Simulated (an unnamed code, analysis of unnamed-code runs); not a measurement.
# Li2O (Fm-3m): V_O (F centre), q = 0

Aim: the structure, spin and electronic states of V_O (F centre) in Li2O (Fm-3m) with charge 0. The model is a cell of 108 host atoms with 1 O taken out.

Calculated with the unnamed code; plane-wave PAW DFT, LDA; relaxation and single points of a defect supercell.

## (1) Set-up

The cell holds 107 atoms: 72 Li and 35 O. Its edges and angles: a = 9.533 Å, b = 9.533 Å, c = 12.711 Å, α = 60.0°, β = 60.0°, γ = 60.0°. It derives from Li2O (space group Fm-3m). Nearest the centre at fractional (0.667, 0.333, 0.500): Li43 at 1.95 Å, Li89 at 1.95 Å, Li56 at 1.95 Å, Li40 at 1.95 Å, Li76 at 1.95 Å, Li92 at 1.95 Å, Li80 at 1.95 Å, Li52 at 1.95 Å.

Screening for the image-charge correction: ε∞ = 2.93, ε0 = 6.74, computed on the host (DFPT, PBEsol, on the LDA cell), and a cell off the functional's own equilibrium shifts the ionic part.

The cell's shortest repeat is 9.5 Å.

## (2) Relaxation, LDA

Each atom starts 0.05 Å or so off its site in a random direction: a symmetric start keeps its symmetry, and would miss off-centre moves and Jahn–Teller distortions. Forces are taken at the zone centre alone.

q0.relax_smeared/input.yaml reads:

```yaml
crystal:
  lattice:
    - [0.0, 2.24695394, 2.24695394]
    - [2.24695394, 0.0, 2.24695394]
    - [2.24695394, 2.24695394, 0.0]
  atoms:
    - { symbol: Li, position: [0.75, 0.75, 0.75] }
    - { symbol: Li, position: [0.25, 0.25, 0.25] }
    - { symbol: O, position: [0.0, 0.0, 0.0] }
  supercell: [3, 3, 4]
  defects: [{ vacancy: 92 }]
basis:
  ecutwfc: 420
  xc_grid: 2
hamiltonian:
  xc: lda
kpoints:
  mp_grid: { grid: [1, 1, 1] }
scf:
  occupations: { method: fermi_dirac, width: 0.01 }
  max_iter: 80
output:
  forces: true
  charged_corrections: { epsilon: 2.93, static_epsilon: 6.74 }
relax:
  f_tol: 0.01
  max_steps: 80
  random_displacement: { amplitude: 0.05, seed: 8 }
checkpoint:
  write: "../q0.relax_smeared.run"
  compress: false
  write_wavefunctions: true
  write_every: 100000
```

Command:

```console
$ dft run input.yaml --threads 4 --pin off --max-ram 7536MiB --backend cpu --events-out ev --progress --plain --runs-dir out
```

Numbers of over 12 decimals in the logs are rounded to 6 here.

Output:

```text
[... repeated set-up lines and file paths are left out, and long positions are rounded to six places ...]
Engine: dft, x86_64-unknown-linux-gnu
Pseudopotentials: kind: paw
Pseudopotential: Li, paw, valence charge 3, recommended cutoff 420 eV (normal), Li.paw
Pseudopotential: O, paw, valence charge 6, recommended cutoff 420 eV (normal), O.paw
Functional definition: SPW92
  exchange = slater_x
  correlation = pw_c
Crystal: 107 atoms, lattice volume = 816.799 Å³
Basis set: ecut = 420 eV, 15989 PW (Γ), exchange–correlation on 128×128×180 points (8 copies of the dense FFT grid, shifted against one another)
Bands: 320, of which v1, the nominal top of the filled ones, is band 213 counted from 1 (212 counted from 0)
Symmetry: 1 space group operations
k-points: 1
Non-local potential: Li, projectors of the file, l = 0: 3, l = 1: 2, l = 2: 1
Non-local potential: O, projectors of the file, l = 0: 2, l = 1: 2, l = 2: 1
PAW form: soft (Blöchl's): semilocal exchange-correlation on the pseudo side does not see the compensation charge
PAW frozen core: O, regenerated for the run's functional, and the local potential with it (the file was generated under x = pbe(κ = 0.804, μ = 0.219515), c = pbe(β = 0.066725))
PAW one-centre angular grid: Li, 110 points (default); XC on 64 Gauss nodes
PAW one-centre angular grid: O, 110 points (default); XC on 64 Gauss nodes
Initial density: superposition of atomic densities (neutral atoms: chi_scale 0, normalization atom), corrected by the library's trained network
Initial wavefunctions: pseudopotential atomic-orbital guess
Functional: x = slater, c = lda
SCF iter   1: F=—  HF=-34068.893222 eV  |F-HF|=—  |Δ(HF+E_count)|=         —  Δρ=1.63e-2  dr2=1.96e0  ethr=1.77e-3  ⟨swp⟩=5.0  Hψ=1241  notcnv=0  defer=73
preconditioner: auto → Resta (q_TF=auto, 2.448 Å⁻¹)  ε∞=3.0  [insulator: Δε(μ)=3.308 eV  Ē_g=15.333 eV  σ=0.010 eV  W_gap=1.00  n_scr=210 (ndim 8)  ℏωp=21.8 eV  f_vac=0.000  D(μ)=0.00/eV (n_scr^D=0)  ε∞_Penn≈3.0]
SCF iter   2: F=—  HF=-34068.129407 eV  |F-HF|=—  |Δ(HF+E_count)|=   7.64e-1  Δρ=5.83e-3  dr2=2.97e-1  ethr=4.59e-4  ⟨swp⟩=3.0  Hψ=535  notcnv=0  defer=98
SCF iter   3: F=—  HF=-34067.987009 eV  |F-HF|=—  |Δ(HF+E_count)|=   1.42e-1  Δρ=1.13e-3  dr2=1.60e-2  ethr=6.97e-5  ⟨swp⟩=3.0  Hψ=444  notcnv=0  defer=98
SCF iter   4: F=—  HF=-34067.982067 eV  |F-HF|=—  |Δ(HF+E_count)|=   4.94e-3  Δρ=2.56e-4  dr2=1.29e-3  ethr=3.76e-6  ⟨swp⟩=2.0  Hψ=378  notcnv=0  defer=98
SCF iter   5: F=—  HF=-34067.982126 eV  |F-HF|=—  |Δ(HF+E_count)|=   5.82e-5  Δρ=7.40e-5  dr2=1.32e-4  ethr=3.03e-7  ⟨swp⟩=2.0  Hψ=306  notcnv=0  defer=98
SCF iter   6: F=—  HF=-34067.982079 eV  |F-HF|=—  |Δ(HF+E_count)|=   4.61e-5  Δρ=3.40e-5  dr2=8.85e-6  ethr=3.10e-8  ⟨swp⟩=2.0  Hψ=328  notcnv=0  defer=98
SCF iter   7: F=-34067.982076 eV  HF=-34067.982077 eV  |F-HF|=5.24e-7  |Δ(HF+E_count)|=   2.86e-6  Δρ=8.40e-6  dr2=7.50e-7  ethr=5.87e-10  ⟨swp⟩=4.0  Hψ=751  notcnv=0
SCF 1 converged in 7 iterations: F = -34067.982076 eV  dr2 = 7.50e-7
  greatest PAW one-centre occupation: 1.001 electrons in one spin orbital (limit 2), on the Li atom at site 70 (counted from 0), in its partial waves of l = 0
relax step   1: F+E_penalty+E_count = -34067.98207606 eV  Δ(F+E_penalty+E_count) = +0.000e0 eV  max|allowed force component| = 8.130e-1 eV/Å  Δτ_max = 0.0000 Å  (7 SCF iters, dr2 threshold 2.50e-6 eV, accepted)
[... the SCF cycles and remarks between the steps are left out from here to the last step ...]
relax step   2: F+E_penalty+E_count = -34068.65616057 eV  Δ(F+E_penalty+E_count) = -6.741e-1 eV  max|allowed force component| = 5.050e-1 eV/Å  Δτ_max = 0.0512 Å  (6 SCF iters, dr2 threshold 4.13e-5 eV, accepted)
relax step   3: F+E_penalty+E_count = -34069.15613568 eV  Δ(F+E_penalty+E_count) = -5.000e-1 eV  max|allowed force component| = 2.472e-2 eV/Å  Δτ_max = 0.0677 Å  (6 SCF iters, dr2 threshold 1.59e-5 eV, accepted)
relax step   4: F+E_penalty+E_count = -34069.15613622 eV  Δ(F+E_penalty+E_count) = -5.442e-7 eV  max|allowed force component| = 2.472e-2 eV/Å  Δτ_max = 0.0000 Å  (6 SCF iters, accepted)
relax step   5: F+E_penalty+E_count = -34069.15740650 eV  Δ(F+E_penalty+E_count) = -1.270e-3 eV  max|allowed force component| = 1.237e-2 eV/Å  Δτ_max = 0.0038 Å  (6 SCF iters, accepted)
SCF iter   1: F=—  HF=-34069.157154 eV  |F-HF|=—  |Δ(HF+E_count)|=         —  Δρ=1.05e-4  dr2=6.06e-5  ethr=2.34e-7  ⟨swp⟩=4.0  Hψ=666  notcnv=0  defer=98
SCF iter   2: F=—  HF=-34069.157652 eV  |F-HF|=—  |Δ(HF+E_count)|=   4.98e-4  Δρ=5.59e-5  dr2=1.85e-5  ethr=1.42e-8  ⟨swp⟩=1.0  Hψ=368  notcnv=0  defer=98
SCF iter   3: F=—  HF=-34069.157648 eV  |F-HF|=—  |Δ(HF+E_count)|=   3.32e-6  Δρ=4.22e-6  dr2=2.18e-7  ethr=4.34e-9  ⟨swp⟩=2.0  Hψ=328  notcnv=0  defer=98
iter 4 did not close the SCF: its close was put off for the readings that it lacked (scf_convergence_deferred on its scf_iter line)
SCF iter   4: F=-34069.157648 eV  HF=-34069.157648 eV  |F-HF|=2.76e-8  |Δ(HF+E_count)|=   5.31e-8  Δρ=1.68e-6  dr2=3.51e-8  ethr=5.12e-11  ⟨swp⟩=2.0  Hψ=315  notcnv=0  defer=98
iter 5 did not close the SCF: its close was put off for the readings that it lacked (scf_convergence_deferred on its scf_iter line)
SCF iter   5: F=-34069.157648 eV  HF=-34069.157648 eV  |F-HF|=2.68e-9  |Δ(HF+E_count)|=   9.84e-9  Δρ=4.12e-7  dr2=3.44e-9  ethr=8.25e-12  ⟨swp⟩=2.0  Hψ=336  notcnv=0  defer=98
SCF iter   6: F=-34069.157648 eV  HF=-34069.157648 eV  |F-HF|=2.55e-10  |Δ(HF+E_count)|=   1.24e-9  Δρ=1.83e-7  dr2=3.04e-10  ethr=1.00e-12  ⟨swp⟩=1.0  Hψ=651  notcnv=0
SCF 6 converged in 6 iterations: F = -34069.157648 eV  dr2 = 3.04e-10
relax step   6: F+E_penalty+E_count = -34069.15764838 eV  Δ(F+E_penalty+E_count) = -2.419e-4 eV  max|allowed force component| = 4.312e-3 eV/Å  Δτ_max = 0.0018 Å  (6 SCF iters, accepted)
NSCF: frozen V_eff on 1 k-points
the band table was solved once a step of the walk had ended and its energy, with any forces and stress, was formed, with the checks that follow a solve (1435 applications of the Hamiltonian). They found nothing against the state; [...]
SCF converged after 6 iterations
Free energy (F): -34069.157648 eV
Harris-Foulkes:  -34069.157648 eV  (|F-HF|=2.55e-10)
Internal energy: -34069.157648 eV  (E = F + TS)
E sigma→0 (E₀):  -34069.157648 eV
Fermi energy:    7.300431 eV
--- Per-component energies (eV) ---
  E_band       = -6004.743256
  E_kinetic    = 7860.983110
  E_local      = -19850.547607  (includes V_loc(G=0)·N_el)
  E_nonlocal   = -606.500369
  E_hartree    = 6549.144777
  E_xc         = -3392.910501
  E_vxc        = -4379.402042  (∫ρ·V_xc dr)
  E_paw        = -6496.996238  (= ΣΔE_a)
  E_vpaw       = -2127.655170  (= ΣTr[D̂ρ^β])
  E_aug_tail   = 0.089220  (compensation charges beyond the density's cutoff)
  E_ewald      = -18135.812292
  E_core_change = 3.392252  (= ΣΔE_core)
  E_smearing   = -0.000000  (= −TS)
  E_closure    = 0.000000  (closes the sum)
  Σ components = -34069.157648   (vs F -34069.157648, Δ=0.00e0)
--- Forces (eV/Å), atoms counted from 1 ---
  atom   1  Li     0.00061099    -0.00092858     0.00051547
  atom   2  Li     0.00028915    -0.00103476    -0.00158874
  [... 6 atoms left out ...]
  atom   9  O      0.00018808    -0.00006178     0.00067922
  [... 8 atoms left out ...]
  atom  18  O     -0.00165670     0.00056120     0.00144050
  [... 21 atoms left out ...]
  atom  40  Li    -0.00067756    -0.00033416     0.00010915
  [... 2 atoms left out ...]
  atom  43  Li     0.00105936    -0.00184000     0.00317261
  [... 8 atoms left out ...]
  atom  52  Li     0.00058985     0.00205286    -0.00155894
  [... 3 atoms left out ...]
  atom  56  Li     0.00100091     0.00020886     0.00105835
  [... 19 atoms left out ...]
  atom  76  Li    -0.00011652    -0.00138856    -0.00117452
  [... 3 atoms left out ...]
  atom  80  Li    -0.00104078     0.00146270    -0.00101835
  [... 8 atoms left out ...]
  atom  89  Li     0.00020705    -0.00158190    -0.00086780
  [... 2 atoms left out ...]
  atom  92  Li     0.00282485     0.00119148     0.00108733
  [... 15 atoms left out ...]
  max |Σ_I F_I| component: 1.05e-6 eV/Å
--- Band table (eV) ---
  k-point 0: bands = ["-38.6869", "-38.6176", "-38.5979", "-38.5757", [... 312 left out ...] "16.5553", "16.5944", "16.6165", "16.6459"]
--- Relaxed structure (6 steps of the walk, 6 accepted, 0 SCFs on fresh bases) ---
  F+E_penalty+E_count = -34069.15764838 eV   max|allowed force component| = 4.312e-3 eV/Å
  atoms:
    - { symbol: Li, position: [0.250898, 0.249646, 0.186928] }
    - { symbol: Li, position: [0.084268, 0.083207, 0.061390] }
    [... 6 atoms left out ...]
    - { symbol: O, position: [0.002243, -0.002055, 0.499673] }
    [... 8 atoms left out ...]
    - { symbol: O, position: [0.002492, 0.333152, 0.248028] }
    [... 21 atoms left out ...]
    - { symbol: Li, position: [0.580112, 0.246035, 0.434501] }
    [... 2 atoms left out ...]
    - { symbol: Li, position: [0.580393, 0.246197, 0.694862] }
    [... 8 atoms left out ...]
    - { symbol: Li, position: [0.580198, 0.594021, 0.434350] }
    [... 3 atoms left out ...]
    - { symbol: Li, position: [0.406385, 0.419909, 0.564895] }
    [... 19 atoms left out ...]
    - { symbol: Li, position: [0.928185, 0.246072, 0.434390] }
    [... 3 atoms left out ...]
    - { symbol: Li, position: [0.754030, 0.072346, 0.564844] }
    [... 8 atoms left out ...]
    - { symbol: Li, position: [0.753903, 0.419672, 0.304656] }
    [... 2 atoms left out ...]
    - { symbol: Li, position: [0.754091, 0.419945, 0.564740] }
    [... 15 atoms left out ...]
```

Run time: 15 s. Hardware: 4 threads of Intel Xeon 6975P-C (Granite Rapids), shared host; peak memory 1.1 GiB.

Step by step:

| step | energy less that of the first step (eV) | largest force component (eV/Å) |
| --- | --- | --- |
| 1 | 0.0000 | 0.8130 |
| 2 | -0.6741 | 0.5050 |
| 3 | -1.1741 | 0.0247 |
| 4 | -1.1741 | 0.0247 |
| 5 | -1.1753 | 0.0124 |
| 6 | -1.1756 | 0.0043 |

The atoms that moved most (Å, from the sites as typed, ahead of the random displacement, the mean shift of all atoms taken out):

| atom | dx | dy | dz | length |
| --- | --- | --- | --- | --- |
| Li76 | -0.049 | 0.049 | 0.050 | 0.086 |
| Li52 | 0.049 | -0.050 | 0.050 | 0.086 |
| Li40 | -0.049 | -0.049 | -0.050 | 0.085 |
| Li56 | 0.048 | -0.048 | -0.049 | 0.084 |
| Li80 | -0.048 | 0.048 | -0.048 | 0.083 |
| Li92 | 0.047 | 0.047 | 0.048 | 0.083 |
| Li43 | 0.046 | 0.046 | -0.047 | 0.080 |
| Li89 | -0.045 | -0.045 | 0.045 | 0.078 |

The largest force component ends at 0.0043 eV/Å, within the tolerance of 0.01 eV/Å. The energy fell by 1.18 eV, counted from the randomly displaced start.

The atoms nearest to the centre after the run:

| atom | distance (Å) |
| --- | --- |
| Li43 | 2.022 |
| Li56 | 2.026 |
| Li92 | 2.027 |
| Li89 | 2.027 |
| Li52 | 2.029 |
| Li80 | 2.031 |
| Li40 | 2.033 |
| Li76 | 2.036 |

(Part 1 of 2 ends here.)

[Logs are printed without paths, hosts, clocks, repeated set-up lines and the standing remarks that a program may print on its own settings, such as how far it seeks lower states.]

[Hosts, paths, dates, database ids (printed as entryN), source tags and the programs' standing remarks are cut or masked in the printed files.]

[A defect's name tells the site on which it was built; relaxed atoms can leave that site.]

[For some hosts the program warned that the k-mesh of the response run may be too coarse for force constants and the static dielectric constant; such warnings are not shown here.]
